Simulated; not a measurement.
# Levels of theory for the phonons of AlRh (Pm-3m), part 2 of 3

Aim: how much do the phonons of AlRh (Pm-3m) hang on the functional and the potentials, and what does each cost?

DFT PBEsol, scalar-relativistic, plane waves, PAW (the session's first sound run).

So far: The starting structure; Relaxation.

## 3. Relaxing to small forces for the phonons

Phonons need a cell at rest on their own settings, so the relaxation is repeated with tight tolerances on forces and stress on the k mesh and occupations of the first response run.

Contents of input.yaml:

```yaml
crystal:
  lattice:
    - [2.9720644772, 0.0, 0.0]
    - [0.0, 2.9720644772, 0.0]
    - [0.0, 0.0, 2.9720644772]
  atoms:
    - { symbol: Al, position: [0.0, 0.0, 0.0] }
    - { symbol: Rh, position: [0.5, 0.5, 0.5] }
kpoints:
  mp_grid: { grid: [12, 12, 12] }
hamiltonian:
  xc: pbesol
scf:
  occupations: { method: methfessel_paxton, width: 0.15 }
output:
  forces: true
  stress: true
  eigenvalues: true
  write_density: true
  write_potential: true
  elf: true
  volumetric_format: npy
relax:
  adjacent_minimum: "off"
  f_tol: 0.001
  max_steps: 60
  cell: { stress_tol: 0.01 }
```

The run is started by

```sh
$ dft run input.yaml --threads 4 --pin off --max-ram 7168MiB --backend cpu --events-out ev --progress --plain --runs-dir out
```

Numbers of over 12 decimals in the logs are rounded to 6 here.

What it wrote:

```text
[...]
Crystal: 2 atoms, lattice volume = 26.253 Å³
Basis set: ecut = 420 eV, 485 PW (Γ), exchange–correlation on 40×40×40 points (8 copies of the dense FFT grid, shifted against one another)
Bands: 14, of which v1, the nominal top of the filled ones, is band 10 counted from 1 (9 counted from 0)
Symmetry: 48 space group operations
[...]
k-points: 84 of 1728
[...]
k-point 83: bands = [... 6 lower, 11.1601, 16.6402, 16.6402, 18.9115, 19.9210, 19.9210, 19.9210, 23.8812]
--- Relaxed structure (2 steps of the walk, 2 accepted, 1 SCFs on fresh bases) ---
[...]
cell:  # Å, volume = 26.2493 Å³
    - [2.971934, 0.0, 0]
    - [0.0, 2.971934, 0]
    - [0, 0, 2.971934]
  atoms:
    - { symbol: Al, position: [0, 0, 0] }
    - { symbol: Rh, position: [0.500000, 0.500000, 0.500000] }
[key lines of the parts left out:]
SCF converged after 5 iterations
Free energy (F): -6865.469896 eV
Fermi energy:    17.139637 eV
P = ⅓ Tr σ = 0.0037 GPa (0.037 kbar)
```

Run time: 1.3 s. Hardware: 4 threads of Intel Xeon Platinum 8488C (Sapphire Rapids), shared host; peak memory 0.41 GiB; 4.1 s of CPU time.

Little changed from the start: no atom moved by 0.005 Å and no cell edge by 0.1 %.

Numbers from this step:

| Quantity | Value |
| --- | --- |
| pressure | 0.003749 GPa |
| volume per atom | 13.12 Å³ |

Electrostatic potential energy in the ac plane at fractional y = 0.500, with atoms of Rh within 0.2 Å of it. With pseudopotentials it is smooth inside the atoms' cores, unlike the true potential.

Values in eV, 15 rows by 15 columns:
```
 17  17  17  17  17  17  17  16  16  17  17  17  17  17  17
 17  17  17  17  16  15  13  12  12  13  15  16  17  17  17
 18  17  17  15  13   9   2  -2  -2   2   9  13  15  17  17
 18  17  16  13   6  -8 -21 -30 -30 -21  -8   6  13  16  17
 18  17  15   9  -8 -29 -47 -56 -56 -47 -29  -8   9  15  17
 18  17  13   2 -21 -47 -65 -73 -73 -65 -47 -21   2  13  17
 18  16  12  -2 -30 -56 -73 -73 -73 -73 -56 -30  -2  12  16
 18  16  12  -2 -30 -56 -73 -73 -73 -73 -56 -30  -2  12  16
 18  17  13   2 -21 -47 -65 -73 -73 -65 -47 -21   2  13  17
 18  17  15   9  -8 -29 -47 -56 -56 -47 -29  -8   9  15  17
 18  17  16  13   6  -8 -21 -30 -30 -21  -8   6  13  16  17
 18  17  17  15  13   9   2  -2  -2   2   9  13  15  17  17
 17  17  17  17  16  15  13  12  12  13  15  16  17  17  17
 17  17  17  17  17  17  17  16  16  17  17  17  17  17  17
 17  17  17  18  18  18  18  18  18  18  18  18  18  17  17
```
Columns run along a (3.0 Å; values clipped at the 3rd and 97th percentile), rows up along c (3.0 Å). Atoms in or near the plane, at fractional coordinates: Rh at (0.50, 0.50).

Valence density in the ac plane at fractional y = 0.500, with atoms of Rh within 0.2 Å of it. It is the smooth field of the valence electrons, not physical close to the nuclei.

Values in e/Å³, 15 rows by 15 columns:
```
 0  0  0  0  0  0  0  0  0  0  0  0  0  0  0
 0  0  0  0  0  0  0  0  0  0  0  0  0  0  0
 0  0  0  0  0  1  1  1  1  1  1  0  0  0  0
 0  0  0  0  1  1  2  3  3  2  1  1  0  0  0
 0  0  0  1  1  3  5  7  7  5  3  1  1  0  0
 0  0  0  1  2  5  9 11 11  9  5  2  1  0  0
 0  0  0  1  3  7 11 14 14 11  7  3  1  0  0
 0  0  0  1  3  7 11 14 14 11  7  3  1  0  0
 0  0  0  1  2  5  9 11 11  9  5  2  1  0  0
 0  0  0  1  1  3  5  7  7  5  3  1  1  0  0
 0  0  0  0  1  1  2  3  3  2  1  1  0  0  0
 0  0  0  0  0  1  1  1  1  1  1  0  0  0  0
 0  0  0  0  0  0  0  0  0  0  0  0  0  0  0
 0  0  0  0  0  0  0  0  0  0  0  0  0  0  0
 0  0  0  0  0  0  0  0  0  0  0  0  0  0  0
```
Columns run along a (3.0 Å), rows up along c (3.0 Å). Atoms in or near the plane, at fractional coordinates: Rh at (0.50, 0.50).

ELF in the ac plane at fractional y = 0.500, with atoms of Rh within 0.2 Å of it. It is the smooth field of the valence electrons, not physical close to the nuclei.

Values, 15 rows by 15 columns:
```
0.41 0.40 0.39 0.37 0.34 0.31 0.28 0.27 0.27 0.28 0.31 0.34 0.37 0.39 0.40
0.41 0.39 0.36 0.32 0.28 0.24 0.22 0.21 0.21 0.22 0.24 0.28 0.32 0.36 0.39
0.39 0.37 0.32 0.27 0.25 0.26 0.29 0.30 0.30 0.29 0.26 0.25 0.27 0.32 0.37
0.37 0.34 0.28 0.25 0.30 0.41 0.49 0.53 0.53 0.49 0.41 0.30 0.25 0.28 0.34
0.35 0.31 0.24 0.26 0.41 0.58 0.67 0.70 0.70 0.67 0.58 0.41 0.26 0.24 0.31
0.34 0.28 0.22 0.29 0.49 0.67 0.75 0.76 0.76 0.75 0.67 0.49 0.29 0.22 0.28
0.33 0.27 0.21 0.30 0.53 0.70 0.76 0.78 0.78 0.76 0.70 0.53 0.30 0.21 0.27
0.33 0.27 0.21 0.30 0.53 0.70 0.76 0.78 0.78 0.76 0.70 0.53 0.30 0.21 0.27
0.34 0.28 0.22 0.29 0.49 0.67 0.75 0.76 0.76 0.75 0.67 0.49 0.29 0.22 0.28
0.35 0.31 0.24 0.26 0.41 0.58 0.67 0.70 0.70 0.67 0.58 0.41 0.26 0.24 0.31
0.37 0.34 0.28 0.25 0.30 0.41 0.49 0.53 0.53 0.49 0.41 0.30 0.25 0.28 0.34
0.39 0.37 0.32 0.27 0.25 0.26 0.29 0.30 0.30 0.29 0.26 0.25 0.27 0.32 0.37
0.41 0.39 0.36 0.32 0.28 0.24 0.22 0.21 0.21 0.22 0.24 0.28 0.32 0.36 0.39
0.41 0.40 0.39 0.37 0.34 0.31 0.28 0.27 0.27 0.28 0.31 0.34 0.37 0.39 0.40
0.40 0.41 0.41 0.39 0.37 0.35 0.34 0.33 0.33 0.34 0.35 0.37 0.39 0.41 0.41
```
Columns run along a (3.0 Å), rows up along c (3.0 Å). Atoms in or near the plane, at fractional coordinates: Rh at (0.50, 0.50).

The forces vanish by symmetry and the pressure is 0.004 GPa, within the tolerances set. The cell now holds 13.12 Å³/atom.

## 4. Phonons at this level, cutoff 420 eV, level PBEsol, PAW

Phonons at the base level, against which the other rungs are read.

Contents of input.yaml:

```yaml
crystal:
  lattice:
    - [2.971933836, 0.0, 0.0]
    - [0.0, 2.971933836, 0.0]
    - [0.0, 0.0, 2.971933836]
  atoms:
    - { symbol: Al, position: [0.0, 0.0, 0.0] }
    - { symbol: Rh, position: [0.5, 0.5, 0.5] }
kpoints:
  mp_grid: { grid: [12, 12, 12] }
hamiltonian:
  xc: pbesol
scf:
  occupations: { method: methfessel_paxton, width: 0.15 }
output:
  eigenvalues: true
phonons:
  method: dfpt
  qmesh: [2, 2, 2]
  temperatures: { t_max: 1000, t_step: 50 }
  qpath:
    path:
      - [[0.0, 0.0, 0.0], [0.0, 0.5, 0.0], [0.5, 0.5, 0.0], [0.0, 0.0, 0.0], [0.5, 0.5, 0.5], [0.0, 0.5, 0.0]]
      - [[0.5, 0.5, 0.5], [0.5, 0.5, 0.0]]
    npoints: 10
```

What it wrote:

```text
[...]
Crystal: 2 atoms, lattice volume = 26.249 Å³
Basis set: ecut = 420 eV, 485 PW (Γ), exchange–correlation on 40×40×40 points (8 copies of the dense FFT grid, shifted against one another)
Bands: 14, of which v1, the nominal top of the filled ones, is band 10 counted from 1 (9 counted from 0)
Symmetry: 48 space group operations
k-points: 84 of 1728
[...]
SCF iter   1: F=—  HF=-6865.473347 eV  |F-HF|=—  |Δ(HF+E_count)|=         —  Δρ=8.27e-3  dr2=1.86e-2  ethr=1.77e-3  ⟨swp⟩=4.6  Hψ=5664  notcnv=0
[...]
SCF iter   6: F=-6865.469896 eV  HF=-6865.469896 eV  |F-HF|=3.64e-12  |Δ(HF+E_count)|=  2.38e-10  S|Δr|=    0.00e0  Δρ=2.43e-7  dr2=5.83e-12  ethr=1.00e-12  ⟨swp⟩=4.3  Hψ=5830  notcnv=0
SCF 1 converged in 6 iterations: F = -6865.469896 eV  dr2 = 5.83e-12
[...]
SCF iter   1: F=—  HF=-6865.469896 eV  |F-HF|=—  |Δ(HF+E_count)|=         —  Δρ=4.43e-7  dr2=1.48e-11  ethr=1.24e-8  ⟨swp⟩=3.0  Hψ=9121  notcnv=0
eigensolver tolerance schedule: the retry pair's looser diagonalisation over-reported the residual by 167457.04 of it (diagonalisation noise at 2.03 of the residual, at the tolerance the schedule requests for it); recorded, not acted on — ethr = c·dr2/N_el stays at c = 1.0e-1
[...]
SCF iter   2: F=-6865.469896 eV  HF=-6865.469896 eV  |F-HF|=1.82e-12  |Δ(HF+E_count)|=   4.68e-9  S|Δr|=    0.00e0  Δρ=1.23e-7  dr2=1.84e-12  ethr=1.00e-12  ⟨swp⟩=2.8  Hψ=5567  notcnv=0
SCF 2 converged in 2 iterations: F = -6865.469896 eV  dr2 = 1.84e-12
phonons: the bands overlap, so this run is a metal and interpolates without the dipole-dipole term. If the crystal is really an insulator or semiconductor, its LO-TO splitting is missing
NSCF: frozen V_eff on 84 k-points
[...]
DFPT response loops at q = (0, 0, 0) (fractional): preconditioner auto → Kerker (q_TF=auto, 2.607 Å⁻¹) (partly filled bands, converged f_vac=0.000); β = 1.00, the filter's whole step (`scf.mixing.beta` (0.50) is not read by the response loops under this deck's `scf.mixing.preconditioner`; to damp them name `kerker` or `kerker_dos`, under which they read `scf.mixing.beta`, and type it under 1.00, their step now; both keys bind the ground state too); Broyden in place of MSR1
[...]
SCF converged after 6 iterations
[...]
Free energy (F): -6865.469896 eV
[...]
Internal energy: -6865.469913 eV  (E = F + TS)
E sigma→0 (E₀):  -6865.469900 eV
Entropy (-TS):   0.000017 eV (0.009 meV/atom)
Fermi energy:    17.139637 eV
[...]
--- Band table (eV; the first three rows and the last of 84) ---
  k-point 0: bands = [... 6 lower, 12.0713, 15.3869, 15.3869, 15.3869, 22.1559, 22.1559, 22.1559, 26.6717]
  k-point 1: bands = [... 6 lower, 12.1175, 15.2537, 15.2537, 15.4008, 21.4269, 22.3959, 22.3959, 26.4408]
  k-point 2: bands = [... 6 lower, 12.2306, 14.9220, 14.9220, 15.4389, 20.0308, 23.0487, 23.0487, 25.8439]
  k-point 83: bands = [... 6 lower, 11.1601, 16.6402, 16.6402, 18.9115, 19.9210, 19.9210, 19.9210, 23.8812]
--- Phonons (Γ-DFPT): 2 representative perturbations + reference (Σ response iterations 6) ---
  ASR residual: 1.634e-4 → 0.000e0 eV/Å²; symmetrization residual: 3.129e-6 eV/Å²
  ASR residual per site (eV/Å²): 1.03e-4 1.63e-4
  Γ frequencies (cm⁻¹): 0.00 0.00 0.00 288.46 288.46 288.46
--- Phonons (arbitrary-q DFPT): 4 irreducible q on the 2×2×2 mesh ---
  q = [0.0000, 0.0000, 0.0000] (star 1, of the zone-centre solve; hermiticity 9.57e-7, symmetrization 1.86e-12): -0.00 -0.00 0.00 288.46 288.46 288.46
  q = [0.0000, 0.0000, -0.5000] (star 3, 4 solved perturbations in 1078 linear systems a pass and spin channel, the states on 343 of 1728 k-point pairs; hermiticity 8.32e-7, symmetrization 4.17e-7): 138.71 138.71 221.83 280.80 280.80 413.45
[...]
q = [-0.5000, -0.5000, -0.5000] (star 1, 2 solved perturbations on 196 of 1728 k-point pairs; hermiticity 1.98e-10, symmetrization 9.89e-11): 201.04 201.04 201.04 333.93 333.93 333.93
  sum rule: each row above includes the acoustic sum rule's correction from the zone centre's row sums; it moved no ω² by more than (1.02 cm⁻¹)²
  mesh force constants: q→R imaginary residual 1.71e-17; ASR residual 1.634e-4 → 0.000e0 eV/Å²; symmetrization residual 6.217e-15 eV/Å²
  interpolated dispersion: 62 rows × 6 modes
  density of states and harmonic sums: on the 22×22×22 q-mesh, interpolated from the force constants of a 2×2×2 supercell (no non-analytic term)
  largest difference from the sums on the solved wave vectors: F 6.22e-2 eV, S 9.45e-5 and C_V 3.23e-5 eV/K
  zero-point energy: 0.088784 eV/cell   skipped modes (ω ≤ 0): 3   left out of the sums: 4.70e-5 of the cell's modes: C_V's classical limit lies that fraction below 3 k_B per atom; for a crystal, a wire or a layer, F and S can be off by more, and a phonons.interpolated_qmesh denser along its periods is the remedy for the sampling
```

The job ended after 18 s (4 threads; peak memory 0.74 GiB).

Numbers from this step:

```yaml
sum_rule_residual_before_enforcement: 1.63e-4 eV/Å²
lowest_frequency_on_the_path: 0 cm⁻¹
point_group: m-3m
highest_frequency_on_the_path_or_at_a_solved_wavevector: 413.4 cm⁻¹
mean_frequency: 238.7 cm⁻¹
highest_optical_mode_at_the_zone_centre_no_lo_to_term: 288.5 cm⁻¹
lowest_optical_zone_centre_mode: 288.5 cm⁻¹
lowest_mode_on_the_q_mesh_acoustic_modes_at_gamma_apart: 138.7 cm⁻¹
edges_of_the_widest_gap_between_branches_on_path_and_mesh: 221.8, 259 cm⁻¹
```

Patterns of degenerate modes are one choice out of their space. Modes at Γ, with each element's share of the kinetic energy:

```csv
mode,frequency (cm⁻¹),symmetry,Al %,Rh %
1,0.0,acoustic,21,79
2,0.0,acoustic,21,79
3,0.0,acoustic,21,79
4,288.5,T1u,79,21
5,288.5,T1u,79,21
6,288.5,T1u,79,21
```

Displacements in mode 6 (288.5 cm⁻¹), the largest set to 1:
```
Al1  0.00  0.02  1.00
Rh2  0.00 -0.01 -0.26
```

Interpolated from a 2×2×2 q mesh, rough between the solved points. Phonon branches along the path, in cm⁻¹:

```csv
point,branch 1,branch 2,branch 3,branch 4,branch 5,branch 6
Γ,0,0,0,288,288,288
halfway,96,96,164,285,285,353
X,139,139,222,281,281,413
halfway,146,164,189,270,316,374
M,152,167,167,259,340,340
halfway,122,137,182,279,321,343
Γ,0,0,0,288,288,288
halfway,156,156,173,314,323,323
R,201,201,201,334,334,334
halfway,160,180,184,298,317,355
X,139,139,222,281,281,413
jump to R,201,201,201,334,334,334
halfway,178,185,185,299,337,337
M,152,167,167,259,340,340
```

The phonon branches as a text plot (rows in cm⁻¹):

```
    405 |      ****                                    ***
    388 |     *    *                                  *
    370 |    *      *                                *
    353 |   *        **   ***                      **
    336 |            **********            ********       *******
    319 |  *        *        ***     *******     ****      **
    301 | *       **           **   ****           ****      *
    284 |**********          ********                *****    *
    267 |          **********                                  **
    250 |
    233 |
    215 |      ***                                      **
    198 |     *   **                        *******   **  ***
    181 |    *      **   *****          *****     ****      ***
    164 |   *      ********   *        **          ****       ***
    146 |       *************        **              *****      *
    129 |     **           *** *       *
    112 |  * *                *     ***
     95 |   *                  **
     78 | *                    *    *
     60 |  *                    *  *
     43 |**                      * *
     26 |*                       *
      9 |                         *
         Γ      X      M          Γ            R        X|R     M
```

Acoustic zeros apart, the lowest mode solved is real, 139 cm⁻¹.

## 5. Relaxation at the next level, cutoff 420 eV, level LDA, PAW

LDA is the simplest rung. It overbinds, so a smaller cell is to be expected. The cell is relaxed at this level first, starting from the base cell; the level goes from PBEsol, PAW to LDA, PAW.

This step: DFT LDA, scalar-relativistic, plane waves, PAW.

input.yaml, the sections that differ from step 4:

```yaml
hamiltonian:
  xc: lda
output:
  forces: true
  stress: true
  eigenvalues: true
relax:
  adjacent_minimum: "off"
  f_tol: 0.001
  max_steps: 60
  cell: { stress_tol: 0.01 }
# crystal, kpoints, scf: as in step 4
# phonons: removed
```

What it wrote:

```text
[...]
Crystal: 2 atoms, lattice volume = 26.249 Å³
Basis set: ecut = 420 eV, 485 PW (Γ)
Bands: 14, of which v1, the nominal top of the filled ones, is band 10 counted from 1 (9 counted from 0)
Symmetry: 48 space group operations
[...]
k-points: 84 of 1728
[...]
k-point 83: bands = [... 6 lower, 11.3346, 16.9655, 16.9655, 19.2502, 20.2757, 20.2757, 20.2757, 24.3953]
--- Relaxed structure (5 steps of the walk, 5 accepted, 2 SCFs on fresh bases) ---
[...]
cell:  # Å, volume = 25.6373 Å³
    - [2.948656, 0, 0]
    - [0, 2.948656, 0.0]
    - [0, 0.0, 2.948656]
  atoms:
    - { symbol: Al, position: [0, 0, 0] }
    - { symbol: Rh, position: [0.5, 0.5, 0.5] }
[key lines of the parts left out:]
SCF converged after 4 iterations
Free energy (F): -6793.751049 eV
Fermi energy:    17.479564 eV
P = ⅓ Tr σ = 0.0000 GPa (0.000 kbar)
```

Run time: 3.6 s. Hardware: 4 threads; peak memory 0.4 GiB; 9.5 s of CPU time.

The steps of the relaxation:

```csv
step,energy less that of the first step (eV),largest force component (eV/Å),pressure (GPa),volume (Å³)
1,0.0000,0.0000,-5.04,26.25
2,-0.0099,0.0000,0.91,25.54
3,-0.0101,0.0000,-0.04,25.64
4,-0.0101,0.0000,0.00,25.64
5*,-0.0098,0.0000,-0.01,25.64
6,-0.0098,0.0000,0.00,25.64
7*,-0.0098,0.0000,0.00,25.64
```

Relaxation steps marked * repeat the geometry before them on a plane-wave basis chosen anew for their cell, so energy and pressure can jump there.

The run keeps the 48 symmetry operations that it works with, so distortions that break them were not tested.

```csv
"conventional cell, symmetrised",before,after,change
a (Å),2.972,2.949,-0.8 %
b (Å),2.972,2.949,-0.8 %
c (Å),2.972,2.949,-0.8 %
volume (Å³/atom),13.12,12.82,-2.3 %
```

Final coordinates:

```cif
data_structure
_symmetry_space_group_name_H-M 'P 1'
_symmetry_Int_Tables_number 1
_cell_length_a 2.9487
_cell_length_b 2.9487
_cell_length_c 2.9487
_cell_angle_alpha 90.000
_cell_angle_beta 90.000
_cell_angle_gamma 90.000
_cell_volume 25.64
loop_
_atom_site_label
_atom_site_type_symbol
_atom_site_fract_x
_atom_site_fract_y
_atom_site_fract_z
_atom_site_occupancy
Al1 Al 0.00000 0.00000 0.00000 1
Rh2 Rh 0.50000 0.50000 0.50000 1
```

This step gave:

```
pressure        : 6.00e-6 GPa
volume per atom : 12.82 Å³
```

The volume is 12.82 Å³/atom, -2.3 % against the base level.

The cell shrank by 2.3 % in volume.

## 6. Phonons at this level, cutoff 420 eV, level LDA, PAW

Phonons at this level's own cell.

Contents of input.yaml:

```yaml
crystal:
  lattice:
    - [2.9486559041, 0.0, 0.0]
    - [0.0, 2.9486559041, 0.0]
    - [0.0, 0.0, 2.9486559041]
  atoms:
    - { symbol: Al, position: [0.0, 0.0, 0.0] }
    - { symbol: Rh, position: [0.5, 0.5, 0.5] }
kpoints:
  mp_grid: { grid: [12, 12, 12] }
hamiltonian:
  xc: lda
scf:
  occupations: { method: methfessel_paxton, width: 0.15 }
output:
  eigenvalues: true
phonons:
  method: dfpt
  qmesh: [2, 2, 2]
  temperatures: { t_max: 1000, t_step: 50 }
  qpath:
    path:
      - [[0.0, 0.0, 0.0], [0.0, 0.5, 0.0], [0.5, 0.5, 0.0], [0.0, 0.0, 0.0], [0.5, 0.5, 0.5], [0.0, 0.5, 0.0]]
      - [[0.5, 0.5, 0.5], [0.5, 0.5, 0.0]]
    npoints: 10
```

What it wrote:

```text
[...]
Crystal: 2 atoms, lattice volume = 25.637 Å³
Basis set: ecut = 420 eV, 485 PW (Γ), exchange–correlation on 40×40×40 points (8 copies of the dense FFT grid, shifted against one another)
Bands: 14, of which v1, the nominal top of the filled ones, is band 10 counted from 1 (9 counted from 0)
Symmetry: 48 space group operations
k-points: 84 of 1728
[...]
k-point 83: bands = [... 6 lower, 11.3346, 16.9655, 16.9655, 19.2502, 20.2757, 20.2757, 20.2757, 24.3953]
[...]
ASR residual: 5.700e-5 → 0.000e0 eV/Å²; symmetrization residual: 3.950e-6 eV/Å²
  ASR residual per site (eV/Å²): 3.81e-6 5.70e-5
  Γ frequencies (cm⁻¹): 0.00 0.00 0.00 292.25 292.25 292.25
--- Phonons (arbitrary-q DFPT): 4 irreducible q on the 2×2×2 mesh ---
[...]
interpolated dispersion: 62 rows × 6 modes
[...]
[key lines of the parts left out:]
SCF converged after 7 iterations
Free energy (F): -6793.751050 eV
Fermi energy:    17.479564 eV
```

Wall time 17 s (4 threads); peak memory 0.73 GiB.

Patterns of degenerate modes are one choice out of their space. Modes at Γ, with each element's share of the kinetic energy:

```csv
mode,frequency (cm⁻¹),symmetry,Al %,Rh %
1,0.0,acoustic,21,79
2,0.0,acoustic,21,79
3,0.0,acoustic,21,79
4,292.2,T1u,79,21
5,292.2,T1u,79,21
6,292.2,T1u,79,21
```

The highest optical mode at the zone centre (no LO-TO term) is 292.2 cm⁻¹, +3.8 cm⁻¹ against the base run, at a volume -2.3 % from the base. Acoustic zeros apart, the lowest mode solved is real, 140 cm⁻¹.

(Part 2 of 3 ends here.)

[Logs are printed without paths, hosts, clocks, repeated set-up lines and the standing remarks that a program may print on its own settings, such as how far it seeks lower states.]

[Hosts, paths, dates, database ids (printed as entryN), source tags and the programs' standing remarks are cut or masked in the printed files.]
